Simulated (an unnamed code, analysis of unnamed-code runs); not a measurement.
# N_C-V_Si in SiC (F-43m), charge 0, part 2 of 2

Wanted: the geometry of N_C-V_Si at charge 0 in SiC (F-43m), and the states that it brings. We take a cell of 64 host atoms with 1 site emptied and 1 N put on a site of the host.

unnamed code; plane-wave PAW DFT, r2SCAN; relaxation and single points of a defect supercell.

So far: Set-up; Relaxing the atoms, r2SCAN.

## 3. Levels and charges at this geometry

Level of this step: plane-wave PAW DFT, r2SCAN; single point of a neutral defect supercell on the structure relaxed with r2SCAN (unnamed code).

The relaxed structure is kept and the sampling changed to a 2×2×2 shifted mesh. This run also reports how far each state near the gap is spread, and the spin density at the nuclei.

The sampling is now a 2×2×2 shifted mesh.

The input, q0_M1.point/input.yaml:

```yaml
crystal:
  checkpoint: "../q0_M1.relax_smeared.run"
  host: checkpoint
basis:
  ecutwfc: 500
  xc_grid: 2
hamiltonian:
  xc: r2scan
kpoints:
  mp_grid: { grid: [2, 2, 2], shift: [0.5, 0.5, 0.5] }
magnetization:
  spin_polarized: true
  initial_magnetization: 1
  spin_locking: { lock_magnetization: hard }
scf:
  occupations: { method: fermi_dirac, width: 0.01 }
  max_iter: 60
output:
  forces: true
  eigenvalues: true
  charged_corrections:
    epsilon: 7.01
    static_epsilon: 10.34
    defect_position: [0.5, 0.5, 0.5]
  eigenstates: { localisation: true }
  populations: true
  efg: {}
  band_densities: [{ bands: [v1, v1] }, { bands: [c1, c1] }]
  write_density: true
  write_potential: true
  volumetric_format: npy
checkpoint:
  read: "../q0_M1.relax_smeared.run"
  write: "../q0_M1.point.run"
  compress: false
  write_wavefunctions: false
  write_every: 100000
```

Started as:

```bash
dft run input.yaml --threads 4 --pin off --max-ram 8478MiB --backend cpu --events-out ev --progress --plain --runs-dir out
```

Numbers of over 12 decimals in the logs are rounded to 6 here.

The program printed:

```text
[...]
Warning: at least one further symmetry operation maps every atom of the structure, as the run holds it, onto an atom to within 4.00e-5 (fractional), and is not used: no operation is sought that the atoms, as the run holds them, miss by more than 2.00e-5, [...]
[...]
crystal.checkpoint: the structure is that of <dir>, a `relax` run, at its step 6: its result, under r2scan at a charge of 0 e; 63 atoms read, 0 with a starting moment; crystal.structure_sha256 for this input is
[...]
Crystal: 63 atoms, lattice volume = 661.487 Å³
Basis set: ecut = 500 eV, 16831 PW (Γ), exchange–correlation on 128×128×128 points (8 copies of the dense FFT grid, shifted against one another)
Bands: 190, of which v1, the nominal top of the filled ones, is band 127 counted from 1 (126 counted from 0)
Symmetry: 1 space group operations
[...]
k-points: 4 of 8 (time reversal used)
[...]
Stability of the state it starts from, as read at its close in the collinear treatment: not read, because the mixer in use, unlike msr1, does not test its closes by its own steps (another_mixer); its run was given moments
Starting moments: Σ|m| = 1 μB on 63 of 63 sites; this step starts from the density that it was given
[...]
SCF iter  10: F=-28012.232081 eV  HF=-28012.232081 eV  |F-HF|=9.30e-9  |Δ(HF+E_count)|=   2.83e-8  Δρ=9.94e-7 (↑9.94e-7 ↓9.60e-7)  dr2=2.47e-8  dr2_τ=1.95e-10  dr2_m=9.79e-10  M=1.000 μB ∫|m|=3.032 μB  ethr=3.95e-11  ⟨swp⟩=13.0  Hψ=9368  notcnv=0
SCF 1 converged in 10 iterations: F = -28012.232081 eV  dr2 = 2.47e-8
[...]
this state was not tested for a lower state beside it, because the mixer in use, unlike msr1, does not test its closes by its own steps (another_mixer; see scf.mixing.algorithm and scf.lower_state_search)
SCF converged after 10 iterations
Magnetization: 1.0000 μB (127.0000 up, 126.0000 down)
Absolute magnetization: 3.0379 μB (∫|ρ↑−ρ↓|, with the PAW one-centre terms)
[...]
Per-site moments (μB) at R_I (Å): [(-1.8107079623251963e-5, 0.776421), (-5.211490384077258e-5, 0.776889), (-5.215851241974375e-5, 0.776846), [... 60 left out ...]
Free energy (F): -28012.232081 eV
[...]
Internal energy: -28012.232081 eV  (E = F + TS)
E sigma→0 (E₀):  -28012.232081 eV
Fermi energy:    9.747013 (↑ 9.833852, ↓ 9.660513) eV
[...]
--- Forces (eV/Å), atoms counted from 1 ---
  atom   1  Si    -0.00020088     0.00435441    -0.00070735
  atom   2  Si     0.00891268     0.00186199    -0.00736500
  [... 5 atoms left out ...]
  atom   8  N      0.12899144     0.13190095    -0.12969996
  [... 3 atoms left out ...]
  atom  12  Si     0.00694702    -0.07536535    -0.00702526
  [... 6 atoms left out ...]
  atom  19  Si     0.00735275    -0.00003922     0.07222307
  [... 7 atoms left out ...]
  atom  27  Si    -0.06545580     0.06920924    -0.04648716
  [... 3 atoms left out ...]
  atom  31  C      0.09476317    -0.09614520     0.07539813
  [... 2 atoms left out ...]
  atom  34  Si    -0.07060043     0.00015996    -0.00696795
  [... 11 atoms left out ...]
  atom  46  C     -0.07543031    -0.09473819    -0.09600471
  [... 3 atoms left out ...]
  atom  50  Si     0.08422793    -0.04329070    -0.03279265
  atom  51  Si     0.03177333    -0.04341129    -0.08355275
  [... 1 atom left out ...]
  atom  53  C     -0.08493172     0.11622330     0.08508371
  [... 10 atoms left out ...]
  max |Σ_I F_I| component: 3.34e-3 eV/Å
--- PAW observables at the nuclei: V_zz in 10²¹ V/m², potentials from the cell's mean, atoms counted from 1 ---
  [... 14 lines on atoms farther from the defect left out ...]
  atom   8  N  V_zz =    -5.231525   η = 0.0010   by run symmetry: allowed
            electrostatic potential = -516.868932 V   contact ρ = 1409.084875 e/Å³   contact ρ_s (e/Å³): all electrons +0.057414, valence +0.077405
  [... 6 lines on atoms farther from the defect left out ...]
  atom  12  Si V_zz =    +1.712575   η = 0.3605   by run symmetry: allowed
[...]
atom  19  Si V_zz =    +1.727288   η = 0.3506   by run symmetry: allowed
[...]
atom  27  Si V_zz =    -1.334891   η = 0.6995   by run symmetry: allowed
[...]
atom  31  C  V_zz =    +3.619531   η = 0.0177   by run symmetry: allowed
[...]
atom  34  Si V_zz =    +1.725089   η = 0.3511   by run symmetry: allowed
[...]
atom  46  C  V_zz =    +3.619389   η = 0.0177   by run symmetry: allowed
[...]
atom  50  Si V_zz =    -1.226440   η = 0.8466   by run symmetry: allowed
[...]
atom  51  Si V_zz =    -1.225411   η = 0.8453   by run symmetry: allowed
[...]
atom  53  C  V_zz =    +4.126320   η = 0.0166   by run symmetry: allowed
[...]
--- Band table (eV; the first three rows and the last of 8) ---
[...]
[... further k-points left out ...]
--- Löwdin populations: 63 sites ---
  site symbol       q [e]    m [muB]
     0     Si      2.8971    -0.0001
     1     Si      2.8969    -0.0002
  [... 5 atoms left out ...]
     7      N      5.9410     0.0163
  [... 3 atoms left out ...]
    11     Si      2.7973    -0.0028
  [... 6 atoms left out ...]
    18     Si      2.7973     0.0004
  [... 7 atoms left out ...]
    26     Si      2.8916    -0.0279
  [... 3 atoms left out ...]
    30      C      4.8000     0.7979
  [... 2 atoms left out ...]
    33     Si      2.7973     0.0004
  [... 11 atoms left out ...]
    45      C      4.8000     0.7980
  [... 3 atoms left out ...]
    49     Si      2.8907     0.0256
    50     Si      2.8907     0.0256
  [... 1 atom left out ...]
    52      C      4.7885    -0.7534
  [... 10 atoms left out ...]
  spilling = 0.010580 (of n_electrons = 253.000000)
--- Band densities, each state counted as filled ---
  window                                       electrons  max residual (eV)  cut levels
  bands: [v1, v1]                    1.000000 + 1.000000             2.1e-4           0
  bands: [c1, c1]                    1.000000 + 1.000000             3.1e-4           0
```

Elapsed: 2.6 min, on 4 threads of Arm Neoverse V1, shared host; peak memory 3.6 GiB; 9.6 min of CPU time.

In the SCF lines HF is the Harris–Foulkes energy and dr2 the Hartree energy of the density residual, in eV; the loop may stop once dr2 is under the threshold and the program's other checks hold. Hψ counts applications of the Hamiltonian.

Under r2SCAN at a 2×2×2 shifted mesh the largest force component on this structure is 0.13 eV/Å, so it isn't at rest in these settings.

From eigenstates.tsv, first k-point; energies on the run's zero. The participation number counts the atoms that a state is spread over, of 63; bands count from 0.

| spin | band | energy (eV) | occupation | participation | largest share on | share |
| --- | --- | --- | --- | --- | --- | --- |
| down | 120 | 8.236 | 1.00 | 8.7 | N8 | 0.31 |
| down | 121 | 8.248 | 1.00 | 35.6 | C22 | 0.06 |
| down | 122 | 8.431 | 1.00 | 42.7 | C55 | 0.04 |
| down | 123 | 8.465 | 1.00 | 15.0 | C53 | 0.23 |
| down | 124 | 8.676 | 1.00 | 44.2 | C6 | 0.04 |
| down | 125 | 8.745 | 1.00 | 40.5 | C53 | 0.07 |
| down | 126 | 10.385 | 0.00 | 7.7 | C31 | 0.24 |
| down | 127 | 11.157 | 0.00 | 5.8 | C31 | 0.29 |
| down | 128 | 11.827 | 0.00 | 58.5 | Si4 | 0.02 |
| down | 129 | 11.849 | 0.00 | 59.1 | Si9 | 0.02 |
| down | 130 | 11.860 | 0.00 | 58.9 | Si12 | 0.02 |
| up | 121 | 8.214 | 1.00 | 10.0 | N8 | 0.28 |
| up | 122 | 8.289 | 1.00 | 34.5 | N8 | 0.07 |
| up | 123 | 8.412 | 1.00 | 42.8 | C30 | 0.04 |
| up | 124 | 8.592 | 1.00 | 39.6 | C61 | 0.05 |
| up | 125 | 8.669 | 1.00 | 44.9 | C5 | 0.04 |
| up | 126 | 9.181 | 1.00 | 9.8 | C31 | 0.21 |
| up | 127 | 10.724 | 0.00 | 3.5 | C53 | 0.52 |
| up | 128 | 11.818 | 0.00 | 59.0 | Si4 | 0.02 |
| up | 129 | 11.820 | 0.00 | 58.7 | Si2 | 0.02 |
| up | 130 | 11.847 | 0.00 | 58.1 | C53 | 0.03 |
| up | 131 | 13.108 | 0.00 | 56.4 | Si1 | 0.03 |

Under r2SCAN at the first k-point of a 2×2×2 shifted mesh, the highest filled state is spin up, spread over 10 of 63 atoms, and the lowest empty one, 1.20 eV above it, is spin down, spread over 8 of 63 atoms.

Valence electrons by atom (Löwdin), nearest atoms first, with the excess over far atoms of the same element, which can also hold differences between inequivalent host sites (the log counts sites from 0):

| atom | distance from the centre (Å) | electrons | excess |
| --- | --- | --- | --- |
| C53 | 2.09 | 4.788 | -0.229 |
| C31 | 2.10 | 4.800 | -0.217 |
| C46 | 2.11 | 4.800 | -0.217 |
| N8 | 2.13 | 5.941 | - |
| Si19 | 3.06 | 2.797 | -0.101 |
| Si34 | 3.07 | 2.797 | -0.101 |
| Si12 | 3.07 | 2.797 | -0.101 |
| Si50 | 3.07 | 2.891 | -0.008 |

The largest moments in the atoms' spheres: C46 0.40, C31 0.40, C53 -0.37, C30 0.03, C47 0.03, C48 0.03 μB.

Spin density in the ac plane at fractional y = 0.500, through the centre, with atoms of Si within 0.45 Å of it.

Ten even steps from '_' (-3.85 × 1e-2 e/Å³) to '@' (3.81 × 1e-2 e/Å³), each cell a mean:
```
++========++++++++++++++++++++++++++++++======++
++======++++++++++++++======++++++++++++++====++
++====++++++++++++++++====++++++++==++++++++==++
====++++**++==++++++++++++++++++++==++++++++++==
==++++++++++==========++++++========++++++++++++
++++++++++++==========++++++========++++++++++++
++++++============++++++++++++==============++++
++++++++++======**####******####++====++++++++++
++++++++++====++%%@@@@####%%@@@@##++====++++++==
++++++++++==++**%%@@@@####%%@@@@##++====++++++==
++++++++++==++**##%%##******####**++++++++++++++
++++==++++++++++******++++++++++++++++++++++++++
++++==++++++++++++++++====--------====++++++++++
++++++++++++++++++++++==--::____::==++++====++++
++++++++++++====++++++==--..____::==++++====++++
++++++++++++++==++++++==--::....--++++++====++++
++++++++++++++++++++++======--==++++++++==++++++
++++++++++++++++++++++++====++++++++++++++++++++
++++++++++++++++++++++++++++++++++++==========++
++++++++++++++++++++++++++++======++==========++
++++++++++++++++++++++++++++======++========++++
++++++++++++++++==++++++++++====++++======++++++
++++++++++++++++====++++++++++++++++====++++++++
++++++++++++++++++++++++++++++++++++++++++++++++
```
Columns run along a (8.7 Å), rows up along c (8.7 Å). Atoms in or near the plane, at fractional coordinates: Si at (0.00, 0.00), Si at (0.25, 0.25), Si at (0.00, 0.50), Si at (0.25, 0.75), Si at (0.50, 0.00), Si at (0.75, 0.25), Si at (0.75, 0.75).

Valence density in the ac plane at fractional y = 0.500, through the centre, with atoms of Si within 0.45 Å of it. It is the smooth field of the valence electrons, not physical close to the nuclei.

Ten even steps from '_' (0.02 e/Å³) to '@' (0.44 e/Å³), each cell a mean:
```
::**%%++::..__..--**%%==::**%%++::......--**%%==
##@@@@**==::::--++##@@%%##@@@@**==::::--++##@@%%
**##%%##**++==++######****##%%##**++++++######**
--==**%%@@%%##%%%%##++----==++##@@%%##%%%%##++--
..::==##@@**==##%%++--....::==##@@**==##%%++--..
__..--**##::..==##==::____..--**##::..==##++::..
__..--**##==::**##==::____..--**##==::**%%++::..
::--==##@@%%**%%##==::____..--**%%####%%@@**==::
==++**####******++--..____..::==******######**++
##%%%%##++------::::..______..::------==++%%@@%%
==%%%%++--........____________........::==##@@**
..==##++::..__________________________..--**##::
::**%%++::..__________________________..--**%%==
##@@@@##==::........________....::::::--++##@@%%
**##%%%%##++====--::..______::--======++######**
--==**%%@@%%****++--..____..::++######%%%%##++--
..::==##@@**==****--..____..--**%%**==##%%++--..
__..--**##::..==**==..____..--****::..==##==::__
__..--**%%==--**%%++::......--**%%==::**%%++::..
::--++##@@%%##@@@@##==::::--++##@@####@@@@**==::
++++######****##%%%%##++++**######****##%%##**++
##%%%%##==----==**%%@@%%##%%%%**==----==**%%@@%%
==##%%++--....::==##@@**==%%%%++--....::==##@@**
..==##==::____..--**##::..==##==::____..--**##::
```
Columns run along a (8.7 Å), rows up along c (8.7 Å). Atoms in or near the plane, at fractional coordinates: Si at (0.00, 0.00), Si at (0.25, 0.25), Si at (0.00, 0.50), Si at (0.25, 0.75), Si at (0.50, 0.00), Si at (0.75, 0.25), Si at (0.75, 0.75).

Electrostatic potential energy in the ac plane at fractional y = 0.500, through the centre, with atoms of Si within 0.45 Å of it. With pseudopotentials it is smooth inside the atoms' cores, unlike the true potential.

Values in eV, 13 rows by 16 columns, each cell a mean:
```
-36  -8   9  12  12  11   2 -29 -37  -8   9  12  12  11   2 -28
  5   9   9   6   4   8   9   6   5   9   9   5   3   8   9   6
 12  11   1 -30 -38  -9   9  12  13  11   1 -31 -39 -10   9  12
 13  11  -1 -37 -45 -13   9  13  14  12   0 -36 -45 -13   9  12
  8  10   8   0  -3   7  12  14  14  13  10   1  -2   6  10   9
-27  -3  10  12  12  13  14  15  15  14  14  13  12  11   4 -20
-50 -16   9  13  13  14  15  15  15  15  14  14  13  11  -3 -42
-13   2  10  10  10  13  14  15  15  14  13  11  11  11   7  -8
 11  11   6 -10 -17   1  11  14  14  13   7 -10 -15   2  10  11
 13  11  -2 -42 -51 -18   8  13  13  11  -3 -43 -50 -16   9  13
 12  11   5 -17 -24  -2  10  12  12  11   4 -18 -24  -2  10  12
 -4   6  10   9   9  10   8  -1  -4   6  10   9   9  10   8  -1
-46 -14   9  13  13  11  -1 -39 -46 -14   9  12  13  11  -1 -38
```
Columns run along a (8.7 Å; values clipped at the 3rd and 97th percentile), rows up along c (8.7 Å). Atoms in or near the plane, at fractional coordinates: Si at (0.00, 0.00), Si at (0.25, 0.25), Si at (0.00, 0.50), Si at (0.25, 0.75), Si at (0.50, 0.00), Si at (0.75, 0.25), Si at (0.75, 0.75).

From the caveats of place-levels on the r2SCAN run of this state at a 2×2×2 shifted mesh, each cut to its opening words:

- charge 0 (1 μB): flagged: stability check not made

## 4. Summary of results

| Item | Value |
| --- | --- |
| charge | 0 |
| total moment | 1.00 μB, locked in the input |
| energy gained in the first finished relaxation of this state as set up | 3.00 eV, from the randomly displaced start |
| largest displacement from the ideal sites | 0.24 Å |
| atoms nearest to the centre | C 2.09, C 2.10, C 2.11, N 2.13, Si 3.06, Si 3.07, Si 3.07, Si 3.07, Si 3.07, Si 3.08, Si 3.08, Si 3.08, Si 3.09, Si 3.09 Å |
| highest filled state at the first k-point | spin up, spread over 10 of 63 atoms |
| lowest empty state at the first k-point | 1.20 eV above it, spin down, spread over 8 of 63 atoms |

In words: At charge 0 the cell relaxes by 3.00 eV from its start (a figure that depends in part on that start) in its first finished relaxation; after the last one (r2SCAN) atoms stand up to 0.24 Å from the ideal sites; at the first k-point the highest filled state is spread over 10 of 63 atoms and the lowest empty one lies 1.20 eV above it. place-levels (r2SCAN) holds charge 0 at 1 μB, and puts (0/−1) at 1.19 eV above the valence top, with a gap of 1.71 eV. The energy fell by 3.005 eV from the randomly displaced start; against the sites as typed, N8 ends farthest off, by 0.24 Å, once the mean shift is taken out. What this leaves open: the images are only 8.7 Å apart; r2SCAN makes the gap too small and tends to spread out bound carriers; force components of up to 0.13 eV/Å remain in a run at the final settings.

[Logs are printed without paths, hosts, clocks, repeated set-up lines and the standing remarks that a program may print on its own settings, such as how far it seeks lower states.]

[Hosts, paths, dates, database ids (printed as entryN), source tags and the programs' standing remarks are cut or masked in the printed files.]

[A defect's name tells the site on which it was built; relaxed atoms can leave that site.]

[For some hosts the program warned that the k-mesh of the response run may be too coarse for force constants and the static dielectric constant; such warnings are not shown here.]
